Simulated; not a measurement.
## MoS2: optical spectrum from first principles

What colour and refractive index does MoS2 have at this level of theory?

Calculated with an electronic-structure code; DFT, PBE, plane-wave PAW, default files, scalar-relativistic, independent-particle optical response without local fields.

## 1. The starting structure

The structure is trigonal, space group R3m (No. 160). The conventional cell has a = 3.160 Å, b = 3.160 Å, c = 18.450 Å, α = 90.00°, β = 90.00°, γ = 120.00°. Nearest to Mo lie 6 S at 2.39 Å. S has 3 Mo at 2.39 Å nearest. Nearest to S lie 3 Mo at 2.39 Å. Farther neighbours and most contacts between anions are not listed.

## 2. Ground state and bands

The self-consistent density comes first; it also tells whether there is a gap, which decides the occupations and the need for a Drude term.

This step: DFT, PBE, plane-wave PAW, default files, scalar-relativistic, ground state.

The input, input.yaml:

```yaml
crystal:
  lattice:
    - [1.58, 0.9122134253, 6.15]
    - [-1.58, 0.9122134253, 6.15]
    - [0.0, -1.8244268506, 6.15]
  atoms:
    - { symbol: Mo, position: [0.0, 0.0, 0.0] }
    - { symbol: S, position: [0.417, 0.417, 0.417] }
    - { symbol: S, position: [0.25, 0.25, 0.25] }
kpoints:
  mp_grid: { grid: [8, 8, 8] }
  band_path:
    path:
      - [[0.0, 0.0, 0.0], [0.5, 0.0, 0.0], [0.5, 0.18133401, -0.18133401]]
      - [[0.81866599, 0.5, 0.18133401], [0.5, 0.5, 0.5], [0.0, 0.0, 0.0], [0.340667, 0.0, -0.340667]]
      - [[0.659333, 0.340667, 0.0], [0.5, 0.5, 0.0], [0.659333, 0.659333, 0.18133401], [0.5, 0.5, 0.5]]
      - [[0.5, 0.0, 0.0], [0.81866599, 0.340667, 0.340667]]
    npoints: 6
scf:
  occupations: { method: fermi_dirac, width: 0.05 }
  n_extra_bands: 7
hamiltonian:
  xc: pbe
  pseudopotentials: { kind: paw }
output:
  forces: true
  stress: true
  populations: true
  write_bands: true
  write_density: true
  write_potential: true
  elf: true
  volumetric_format: npy
```

Run with:

```console
> dft run input.yaml --threads 4 --pin off --max-ram 8192MiB --backend cpu --events-out ev --progress --plain --runs-dir out
```

Numbers of over 12 decimals in the logs are rounded to 6 here.

Log:

```text
basis.fft_grid_basis auto: the FFT boxes are laid along the combinations [[1, -1, 0], [0, 1, 0], [0, -1, 1]] of the cell's own vectors, 3.160, 6.415 and 3.160 Å long. The dense box has 24×45×24 points. Along the cell's own vectors, as sized, it would have 45×45×45, 3.52 times as many. Of the 6 symmetry operations that the crystal satisfies within crystal.symmetry.tolerance (time reversal apart; of a slab, those that  [...]
scf.n_extra_bands = 7 over 13 filled bands (N_el = 26.0): the run solves 20 bands
Engine: dft, x86_64-unknown-linux-gnu
Pseudopotentials: kind: paw
Pseudopotential: Mo, paw, valence charge 14, recommended cutoff 420 eV (normal), Mo.paw
Pseudopotential: S, paw, valence charge 6, recommended cutoff 420 eV (normal), S.paw
Functional definition: PBE
  parameter kappa = 0.804
  parameter beta = 0.066725
  exchange = pbe_x(kappa = kappa, mu = beta*pi^2/3)
  correlation = pbe_c(beta = beta)
Crystal: 3 atoms, lattice volume = 53.184 Å³
Basis set: ecut = 420 eV, 1011 PW (Γ), FFT grids on a1−a2, a2, −a2+a3, exchange–correlation on 48×90×48 points (8 copies of the dense FFT grid, shifted against one another)
Bands: 20, of which v1, the nominal top of the filled ones, is band 13 counted from 1 (12 counted from 0)
Symmetry: 6 space group operations
Space group: R3m (ITA 160), of the structure as read, at distance tolerance 3.8e-5 Å
k-points: 65 of 512 (time reversal used)
Non-local potential: Mo, projectors of the file, l = 0: 3, l = 1: 2, l = 2: 2, l = 3: 1
Non-local potential: S, projectors of the file, l = 0: 2, l = 1: 2, l = 2: 2
PAW form: soft (Blöchl's): semilocal exchange-correlation on the pseudo side does not see the compensation charge
PAW one-centre angular grid: Mo, 590 points (default); XC on 64 Gauss nodes
PAW one-centre angular grid: S, 110 points (default); XC on 64 Gauss nodes
Initial density: superposition of atomic densities (neutral atoms: chi_scale 0, normalization atom), corrected by the library's trained network
Initial wavefunctions: pseudopotential atomic-orbital guess
Functional: x = pbe(κ = 0.804, μ = 0.219515), c = pbe(β = 0.066725)
SCF iter   1: F=—  HF=-6762.745958 eV  |F-HF|=—  |Δ(HF+E_count)|=         —  Δρ=5.55e-3  dr2=4.03e-3  ethr=1.77e-3  ⟨swp⟩=6.0  Hψ=7311  notcnv=0  defer=1
preconditioner: auto → none  [insulator: Δε(μ)=1.031 eV  Ē_g=10.568 eV  σ=0.050 eV  W_gap=1.00  n_scr=16 (ndim 8)  ℏωp=21.6 eV  f_vac=0.016  D(μ)=0.00/eV (n_scr^D=0)  ε∞_Penn≈5.2]
SCF iter   2: F=—  HF=-6762.750268 eV  |F-HF|=—  |Δ(HF+E_count)|=   4.31e-3  Δρ=2.95e-3  dr2=2.02e-3  ethr=1.55e-5  ⟨swp⟩=2.2  Hψ=2616  notcnv=0  defer=41
SCF iter   3: F=—  HF=-6762.752957 eV  |F-HF|=—  |Δ(HF+E_count)|=   2.69e-3  Δρ=2.46e-3  dr2=8.37e-3  ethr=7.76e-6  ⟨swp⟩=2.0  Hψ=1723  notcnv=0  defer=41  recentre
SCF iter   4: F=—  HF=-6762.752170 eV  |F-HF|=—  |Δ(HF+E_count)|=   7.87e-4  Δρ=4.68e-4  dr2=1.15e-4  ethr=7.76e-6  ⟨swp⟩=2.2  Hψ=1656  notcnv=0  defer=41
SCF iter   5: F=—  HF=-6762.752189 eV  |F-HF|=—  |Δ(HF+E_count)|=   1.91e-5  Δρ=1.12e-4  dr2=1.43e-5  ethr=4.41e-7  ⟨swp⟩=2.1  Hψ=1651  notcnv=0  defer=41
SCF iter   6: F=—  HF=-6762.752187 eV  |F-HF|=—  |Δ(HF+E_count)|=   2.23e-6  Δρ=5.90e-5  dr2=1.75e-6  ethr=5.50e-8  ⟨swp⟩=2.2  Hψ=1530  notcnv=0  defer=46
SCF iter   7: F=—  HF=-6762.752188 eV  |F-HF|=—  |Δ(HF+E_count)|=   7.88e-7  Δρ=1.70e-5  dr2=1.40e-7  ethr=6.73e-9  ⟨swp⟩=2.0  Hψ=1645  notcnv=0  defer=46
SCF iter   8: F=-6762.752188 eV  HF=-6762.752188 eV  |F-HF|=2.10e-8  |Δ(HF+E_count)|=   1.62e-7  Δρ=4.98e-6  dr2=5.60e-9  ethr=3.85e-10  ⟨swp⟩=13.4  Hψ=8724  notcnv=0
SCF 1 converged in 8 iterations: F = -6762.752188 eV  dr2 = 5.60e-9
  greatest PAW one-centre occupation: 0.998 electrons in one spin orbital (limit 2), on the Mo atom at site 0 (counted from 0), in its partial waves of l = 0
NSCF: frozen V_eff on 58 k-points
SCF converged after 8 iterations
Free energy (F): -6762.752188 eV
Harris-Foulkes:  -6762.752188 eV  (|F-HF|=2.10e-8)
Internal energy: -6762.752187 eV  (E = F + TS)
E sigma→0 (E₀):  -6762.752187 eV
Entropy (-TS):   -0.000001 eV (-0.000 meV/atom)
Fermi energy:    11.532788 eV
--- Per-component energies (eV) ---
  E_band       = -154.286785
  E_kinetic    = 657.952264
  E_local      = -1989.396157  (includes V_loc(G=0)·N_el)
  E_nonlocal   = 199.330648
  E_hartree    = 768.653875
  E_xc         = -379.222791
  E_vxc        = -405.973818  (∫ρ·V_xc dr)
  E_paw        = -4401.667465  (= ΣΔE_a)
  E_vpaw       = -153.507758  (= ΣTr[D̂ρ^β])
  E_aug_tail   = 0.000037  (compensation charges beyond the density's cutoff)
  E_ewald      = -1618.402598
  E_smearing   = -0.000001  (= −TS)
  E_closure    = 0.000000  (closes the sum)
  Σ components = -6762.752188   (vs F -6762.752188, Δ=0.00e0)
--- Forces (eV/Å), atoms counted from 1 ---
  atom   1  Mo     0.00000000    -0.00000000     0.08657873
  atom   2  S      0.00000000     0.00000000     0.43536102
  atom   3  S     -0.00000000    -0.00000000    -0.52196486
  max |Σ_I F_I| component: 2.51e-5 eV/Å
--- Stress (GPa, compression-positive) ---
        4.552830       0.000000       0.000000
        0.000000       4.552830       0.000000
        0.000000       0.000000       6.955710
  P = ⅓ Tr σ = 5.3538 GPa (53.538 kbar)
--- Band table (eV; the first three rows and the last of 65) ---
  k-point 0: bands = [... 9 lower, 8.7431, 8.7431, 9.8204, 9.9177, 13.1093, 13.1093, 13.5304, 13.5304, ... 3 higher]
  k-point 1: bands = [... 9 lower, 8.0134, 8.3894, 9.8095, 10.0712, 12.8544, 13.0638, 13.2761, 13.5001, ... 3 higher]
  k-point 2: bands = [... 9 lower, 7.7241, 8.4901, 9.4167, 9.5586, 12.3243, 12.8565, 13.6699, 14.1254, ... 3 higher]
  k-point 64: bands = [... 9 lower, 7.5934, 8.7704, 8.7704, 11.0947, 13.2047, 13.2047, 13.3971, 13.3971, ... 3 higher]
--- Löwdin populations: 3 sites ---
  site symbol       q [e]
     0     Mo     13.6956
     1      S      6.0537
     2      S      6.0487
  spilling = 0.007770 (of n_electrons = 26.000000)
```

Elapsed: 4.5 s, on 4 threads of Intel Xeon Platinum 8488C (Sapphire Rapids), shared host; peak memory 0.49 GiB.

Numbers from this step:

```
free energy                  : -6762.7522 eV
Fermi energy                 : 11.53 eV
gap by band count            : 1.025 eV
electrons                    : 26
symmetry operations          : 6
pressure                     : 5.354 GPa
volume                       : 53.18 Å³
gap on the path              : 0.9296 eV
least direct gap on the path : 1.721 eV
```

There is a gap, 0.93 eV on the path, so no carriers' term is needed. The cell is left with a pressure of 5.4 GPa and forces up to 0.52 eV/Å, as it stands unrelaxed at this level.

The electronic bands at the labelled points (eV, zero at the Fermi level; v1 is the highest filled band, c1 the lowest empty one):

```tsv
point	v4	v3	v2	v1	c1	c2	c3	c4
Γ	-2.79	-2.79	-1.71	-1.61	1.58	1.58	2.00	2.00
halfway	-3.81	-3.04	-2.12	-1.97	0.79	1.32	2.14	2.59
L	-4.51	-2.80	-2.12	-1.94	1.13	1.56	3.02	3.05
halfway	-4.29	-3.62	-3.00	-1.56	0.91	1.84	2.22	3.56
B1	-4.86	-4.23	-3.27	-1.25	0.52	1.86	2.56	3.80
jump to B	-4.86	-4.23	-3.27	-1.25	0.52	1.86	2.56	3.80
halfway	-4.53	-3.26	-2.38	-1.98	1.01	1.38	1.73	3.10
Z	-3.94	-2.76	-2.76	-0.44	1.67	1.67	1.86	1.86
halfway	-3.06	-2.78	-2.78	-0.73	1.62	1.62	1.94	1.94
Γ	-2.79	-2.79	-1.71	-1.61	1.58	1.58	2.00	2.00
halfway	-4.24	-3.23	-2.03	-2.01	0.49	1.33	1.84	3.21
X	-4.86	-4.16	-3.32	-1.23	0.49	1.86	2.55	3.81
jump to Q	-4.86	-4.16	-3.32	-1.23	0.49	1.86	2.55	3.81
halfway	-4.51	-3.68	-3.20	-1.50	1.03	1.96	2.57	3.16
F	-4.44	-3.36	-2.30	-1.77	1.08	1.69	2.56	3.47
halfway	-4.45	-3.33	-2.29	-1.78	1.09	1.70	2.58	3.44
P1	-4.45	-3.24	-2.26	-1.79	1.09	1.71	2.62	3.36
halfway	-3.71	-3.15	-2.80	-1.79	1.21	1.57	1.66	2.72
Z	-3.94	-2.76	-2.76	-0.44	1.67	1.67	1.86	1.86
jump to L	-4.51	-2.80	-2.12	-1.94	1.13	1.56	3.02	3.05
halfway	-4.49	-2.96	-2.17	-1.87	1.12	1.63	2.88	3.15
P	-4.45	-3.24	-2.26	-1.79	1.09	1.71	2.62	3.36
```

Valence density in the ac plane of the conventional cell at fractional y = 0.000, with atoms of Mo and S within 0.2 Å of it. It is the smooth field of the valence electrons, not physical close to the nuclei.

Values in e/Å³, 24 rows by 14 columns, each cell a mean:
```
4.7 4.3 2.9 1.4 0.6 0.4 0.3 0.3 0.3 0.4 0.8 1.8 3.4 4.4
0.4 0.4 0.4 0.4 0.4 0.5 0.5 0.5 0.5 0.5 0.4 0.4 0.4 0.4
0.1 0.1 0.1 0.2 0.2 0.3 0.4 0.4 0.4 0.3 0.2 0.1 0.1 0.1
0.0 0.0 0.0 0.0 0.1 0.1 0.1 0.1 0.1 0.1 0.1 0.0 0.0 0.0
0.0 0.0 0.0 0.1 0.1 0.1 0.1 0.1 0.1 0.1 0.1 0.0 0.0 0.0
0.1 0.1 0.1 0.2 0.3 0.4 0.5 0.5 0.5 0.4 0.2 0.2 0.1 0.1
0.1 0.1 0.2 0.2 0.4 0.5 0.6 0.7 0.6 0.5 0.3 0.2 0.1 0.1
0.2 0.2 0.2 0.3 0.4 0.5 0.7 0.8 0.7 0.5 0.3 0.2 0.2 0.2
0.1 0.2 0.2 0.2 0.4 0.5 0.7 0.7 0.6 0.5 0.3 0.2 0.2 0.2
0.1 0.1 0.2 0.2 0.4 0.5 0.6 0.7 0.6 0.5 0.3 0.2 0.1 0.1
0.1 0.1 0.1 0.1 0.2 0.3 0.4 0.4 0.4 0.3 0.2 0.1 0.1 0.1
0.0 0.0 0.0 0.1 0.1 0.1 0.1 0.1 0.1 0.1 0.1 0.1 0.0 0.0
0.5 0.4 0.3 0.2 0.1 0.1 0.0 0.0 0.1 0.1 0.2 0.3 0.4 0.5
0.7 0.9 1.0 0.8 0.5 0.2 0.1 0.1 0.2 0.3 0.6 0.9 1.0 0.8
0.8 0.9 1.0 0.8 0.6 0.4 0.3 0.2 0.3 0.4 0.6 0.9 1.0 0.9
0.4 0.4 0.4 0.4 0.4 0.5 0.6 0.7 0.6 0.5 0.4 0.4 0.4 0.4
0.5 0.5 0.5 0.4 0.4 0.5 0.5 0.5 0.5 0.4 0.4 0.5 0.5 0.5
0.6 0.8 1.1 0.9 0.6 0.3 0.2 0.2 0.3 0.4 0.7 1.0 1.0 0.8
0.9 1.0 0.9 0.7 0.4 0.2 0.1 0.1 0.1 0.3 0.5 0.8 1.0 0.9
0.3 0.3 0.2 0.1 0.1 0.1 0.0 0.0 0.0 0.1 0.1 0.2 0.2 0.3
0.0 0.0 0.1 0.1 0.1 0.1 0.1 0.1 0.1 0.1 0.1 0.1 0.0 0.0
0.1 0.1 0.1 0.2 0.3 0.4 0.5 0.5 0.4 0.4 0.3 0.2 0.1 0.1
0.8 0.7 0.5 0.4 0.4 0.5 0.5 0.5 0.5 0.4 0.4 0.4 0.6 0.8
5.7 5.3 3.7 1.9 0.7 0.4 0.3 0.3 0.3 0.4 0.9 2.4 4.4 5.4
```

ELF in the ac plane of the conventional cell at fractional y = 0.000, with atoms of Mo and S within 0.2 Å of it. It is the smooth field of the valence electrons, not physical close to the nuclei.

Ten even steps from '0' (0.01) to '9' (0.84), each cell a mean:
```
77653344433577
22346788876422
01246788875311
00001223221000
00012344432100
00146899986310
11235778765321
33222233322233
33222334332223
01246888875311
00136899875210
11001233321111
99874200035799
56898521379985
46887521368875
44432233323344
55543222233555
34898532368974
78998521269997
87653100013578
00012455432100
11246889886421
33345778765333
67753234324677
```

## 3. Spectrum

The spectrum is a sum over vertical transitions between filled and empty bands at the fixed density, so many empty bands are needed.

This step: DFT, PBE, plane-wave PAW, default files, scalar-relativistic, independent-particle optical response without local fields.

input.yaml, the sections that differ from step 2:

```yaml
kpoints:
  mp_grid: { grid: [8, 8, 8] }
scf:
  occupations: { method: fixed }
output:
  optics:
    e_range: [0, 22]
    de: 0.05
    sigma: 0.15
    nscf_kmesh: { grid: [12, 12, 12] }
    bands: { spectra_wanted_up_to: 22 }
# crystal, hamiltonian: as in step 2
```

Log:

```text
[...]
Crystal: 3 atoms, lattice volume = 53.184 Å³
Basis set: ecut = 420 eV, 1011 PW (Γ), FFT grids on a1−a3, a2−a3, a3
Bands: 17, of which v1, the nominal top of the filled ones, is band 13 counted from 1 (12 counted from 0)
Symmetry: 6 space group operations
[...]
k-points: 65 of 512 (time reversal used)
[...]
SCF iter   1: F=—  HF=-6762.745796 eV  |F-HF|=—  |Δ(HF+E_count)|=         —  Δρ=5.53e-3  dr2=3.89e-3  ethr=1.77e-3  ⟨swp⟩=4.9  Hψ=5206  notcnv=0  defer=122
[...]
SCF iter  11: F=-6762.752204 eV  HF=-6762.752204 eV  |F-HF|=1.82e-12  |Δ(HF+E_count)|=  3.46e-11  Δρ=5.09e-8  dr2=2.64e-12  ethr=1.00e-12  ⟨swp⟩=4.7  Hψ=3809  notcnv=0
SCF 1 converged in 11 iterations: F = -6762.752204 eV  dr2 = 2.64e-12
[...]
NSCF: frozen V_eff on 189 k-points
[...]
output.optics: what the bands over the 45 summed would add to eps1, eps2 and the energy-loss function is held between a lower and an upper bound (9 Lanczos steps). eps1, eps2 and their loss function (loss_summed_bands) are given on every row as the summed bands alone make them. Along an axis, on a row where the two bounds hold the loss function to about 1 % of the greater of itself and 0.5 % of |1/eps|, its cell (loss_completed) is given, with the completed eps1 and eps2 that it is formed of (a cell that is left empty reads nan in the table and null in the record). The two bounds hold it so along every axis on all 441 rows up to 22.000 eV. [rest of the remark cut]
SCF converged after 11 iterations
Free energy (F): -6762.752204 eV
[...]
Internal energy: -6762.752204 eV  (E = F + TS)
E sigma→0 (E₀):  -6762.752204 eV
Fermi energy:    11.094671 eV
[...]
--- Band table (eV; the first three rows and the last of 65) ---
  k-point 0: bands = [... 9 lower, 8.7431, 8.7431, 9.8204, 9.9177, 13.1093, 13.1093, 13.5304, 13.5304]
  k-point 1: bands = [... 9 lower, 8.0134, 8.3894, 9.8095, 10.0712, 12.8544, 13.0638, 13.2761, 13.5001]
  k-point 2: bands = [... 9 lower, 7.7241, 8.4901, 9.4167, 9.5586, 12.3243, 12.8565, 13.6699, 14.1254]
  k-point 64: bands = [... 9 lower, 7.5934, 8.7704, 8.7704, 11.0947, 13.2047, 13.2047, 13.3971, 13.3971]
```

It took 48 s on 4 threads; peak memory 1.6 GiB; 3 min of CPU time.

Read-outs, printed or worked out from the files:

- electronic dielectric constant ε∞, mean over x, y and z (by symmetry where fewer were run): 13.92
- absorption onset, first axis (α over 10⁴ cm⁻¹, or the direct gap if that lies higher): 1.709 eV
- main peak of Im epsilon, first axis: 2.868 eV
- photocurrent from vertical transitions in a film 500 nm thick on a perfect mirror (two passes), AM1.5G, no front reflection, all carriers collected: 22.21 mA/cm²
- least direct gap on the mesh: 1.709 eV
- bands summed: 45
- spectra valid up to: 30.39 eV
- program's estimate of the k-sum error in Im epsilon: 0.12 %
- electrons in the f-sum: 21.02

Table of Im ε by photon energy; read off at these points:

```tsv
photon energy (eV)	E ∥ x or y	E ∥ z
1.00	0	0
1.50	0.211	2.3e-4
2.00	7.71	0.0407
2.50	22.2	4.87
2.85	33.5	4.21
3.00	30.9	3.89
3.50	15.2	4.72
4.00	14.4	6.20
4.50	16.9	5.42
5.00	12.9	19.2
5.50	8.28	18.4
5.75	8.48	20.9
6.00	8.68	15.1
6.50	7.79	6.98
7.00	5.32	4.76
7.50	3.64	4.90
8.00	3.33	5.29
8.50	1.74	8.80
8.60	1.81	9.06
9.00	2.31	7.18
9.50	3.83	8.92
10.00	4.74	8.25
10.40	6.13	5.83
10.50	5.90	5.18
11.00	4.76	4.13
11.50	4.58	3.61
12.00	4.17	4.94
12.50	3.36	3.44
13.00	2.73	2.33
13.50	2.69	3.05
14.00	2.25	2.03
14.50	2.23	1.57
15.00	1.65	1.23
15.50	1.51	1.23
16.00	1.20	1.02
16.50	1.01	0.792
17.00	0.863	0.666
17.50	0.715	0.558
18.00	0.587	0.468
18.50	0.432	0.381
19.00	0.369	0.336
19.50	0.355	0.332
20.00	0.286	0.309
20.50	0.256	0.250
21.00	0.227	0.230
21.50	0.228	0.213
22.00	0.183	0.191
```

Re ε against photon energy:

```tsv
photon energy (eV)	E ∥ x or y	E ∥ z
0	16.1	9.60
1	17.9	10.00
2	23.7	12.0
3	3.10	11.6
4	2.44	12.8
5	-1.58	14.1
6	-2.41	-6.20
7	-3.16	-0.0996
8	-2.77	2.21
9	1.75	0.419
10	1.71	-2.36
11	-0.520	-2.19
12	-1.56	-2.06
13	-1.93	-2.52
14	-1.63	-2.71
15	-1.44	-1.75
16	-1.41	-1.50
17	-1.10	-1.12
18	-0.865	-0.873
19	-0.538	-0.508
20	-0.337	-0.358
21	-0.135	-0.170
22	0.0383	-0.0230
```

The reflectivity at normal incidence has structure finer than the step of the table below, so its rows give means over 0.5 eV, whole bins alone (the curve runs from 0 to 22 eV). Peaks (eV: height): E ∥ x or y 3.00: 59.0, 5.25: 52.4, 6.80: 50.5, 8.10: 52.1, 13.05: 44.3, 18.50: 58.1; E ∥ z 6.00: 58.8, 10.45: 52.8, 12.90: 54.1, 14.10: 58.7, 18.20: 62.9.

Reflectivity at normal incidence against photon energy; means over each step:

```tsv
photon energy (eV)	E ∥ x or y (%)	E ∥ z (%)
0.5	36.6	26.4
1.0	38.2	27.0
1.5	42.5	28.2
2.0	45.6	30.7
2.5	53.1	34.3
3.0	57.4	31.8
3.5	47.3	32.4
4.0	45.1	34.6
4.5	48.7	37.9
5.0	49.9	47.7
5.5	48.0	49.7
6.0	45.7	57.3
6.5	46.9	51.3
7.0	49.7	32.7
7.5	42.5	26.1
8.0	47.3	26.0
8.5	25.7	34.6
9.0	13.3	35.6
9.5	20.3	39.5
10.0	24.9	46.5
10.5	33.8	51.9
11.0	33.6	44.9
11.5	36.4	40.4
12.0	38.9	42.7
12.5	42.5	49.0
13.0	43.1	51.0
13.5	38.3	43.9
14.0	42.0	56.7
14.5	43.4	56.8
15.0	44.9	56.2
15.5	48.4	53.6
16.0	50.6	56.6
16.5	50.1	58.6
17.0	51.3	58.6
17.5	52.9	58.2
18.0	54.7	60.6
18.5	57.5	60.3
19.0	55.1	56.3
19.5	51.5	51.5
20.0	51.4	50.9
20.5	47.5	49.8
21.0	42.3	45.2
21.5	35.8	40.7
```

Values under 1 per cm are given as 1. Table of absorption coefficient by photon energy:

```tsv
photon energy (eV)	E ∥ x or y (1/cm)	E ∥ z (1/cm)
0.000	1	1
0.500	1	1
1.000	1	1
1.500	3396	5.29
2.000	1.6e5	1191
2.500	4.8e5	1.6e5
3.000	1.1e6	1.7e5
3.500	9.2e5	2.5e5
4.000	1.0e6	3.4e5
4.500	1.3e6	3.1e5
5.000	1.4e6	1.1e6
5.500	1.4e6	1.5e6
6.000	1.5e6	2.0e6
6.500	1.5e6	1.6e6
7.000	1.5e6	1.1e6
7.500	1.3e6	1.0e6
8.000	1.5e6	1.1e6
8.500	8.7e5	1.6e6
9.000	6.9e5	1.7e6
9.500	1.1e6	2.0e6
10.000	1.3e6	2.4e6
10.500	1.9e6	2.4e6
11.000	1.8e6	2.1e6
11.500	2.0e6	2.0e6
12.000	2.1e6	2.3e6
12.500	2.2e6	2.3e6
13.000	2.1e6	2.3e6
13.500	2.0e6	2.3e6
14.000	2.1e6	2.5e6
14.500	2.2e6	2.3e6
15.000	2.0e6	2.1e6
15.500	2.2e6	2.1e6
16.000	2.1e6	2.1e6
16.500	2.0e6	2.0e6
17.000	1.9e6	1.9e6
17.500	1.9e6	1.8e6
18.000	1.8e6	1.8e6
18.500	1.7e6	1.6e6
19.000	1.5e6	1.4e6
19.500	1.4e6	1.4e6
20.000	1.3e6	1.3e6
20.500	1.1e6	1.1e6
21.000	9.5e5	1.0e6
21.500	8.4e5	8.9e5
22.000	6.1e5	7.3e5
```

The loss function −Im 1/ε at q → 0 by energy loss; read off at these points:

```tsv
energy loss (eV)	E ∥ x or y	E ∥ z
1	0	0
2	0.0124	2.8e-4
3	0.0321	0.0259
4	0.0677	0.0307
5	0.0763	0.0339
6	0.107	0.0567
7	0.139	0.210
8	0.178	0.161
9	0.275	0.139
10	0.187	0.112
11	0.208	0.189
12	0.210	0.172
13	0.244	0.198
14	0.291	0.177
15	0.345	0.268
16	0.351	0.310
17	0.439	0.391
18	0.537	0.478
19	0.868	0.906
20	1.46	1.38
21	3.26	2.81
22	5.25	5.17
```

At chosen wavelengths:

```tsv
wavelength (nm)	n xy	k xy	R (%) xy	1/α xy	n z	k z	R (%) z	1/α z
1550	4.14	0.000	37.3	over 1 mm	3.14	0.000	26.7	over 1 mm
800	4.83	0.060	43.1	1.1 µm	3.27	0.000	28.3	633 µm
532	5.61	1.073	49.9	39 nm	3.86	0.202	34.8	209 nm
450	5.29	3.031	56.6	12 nm	3.44	0.670	31.8	53 nm
405	3.73	3.722	58.8	8.7 nm	3.49	0.567	31.8	57 nm
248	2.39	2.700	49.1	7.3 nm	4.35	2.209	48.1	8.9 nm
193	1.71	2.264	45.2	6.8 nm	1.50	2.568	53.3	6.0 nm
```

Rows near the edge hang on the gap, which this functional as a rule makes too small, and phonon-assisted absorption is left out.

Through 1 µm of it, D65 light comes out orange, dark (x = 0.594, y = 0.405; 6 % transmitted). A larger true gap would move the edge to shorter wavelengths and change the colour.

At 1064 nm the birefringence n(z) − n(x) is -1.140: the crystal is uniaxial negative at this level.

The f-sum over the summed bands holds 21.0 of the cell's 26 electrons outside the frozen cores, 12 of which lie in bands more than 12 eV below the Fermi level, whose transitions come at higher energies. Up to 22 eV the strength has a mean oscillator energy of 5.3 eV, well above the main peak, so higher transitions carry much of it.

[end of part 1 of 2]

[Logs are printed without paths, hosts, clocks, repeated set-up lines and the standing remarks that a program may print on its own settings, such as how far it seeks lower states.]

[Hosts, paths, dates, database ids (printed as entryN), source tags and the programs' standing remarks are cut or masked in the printed files.]
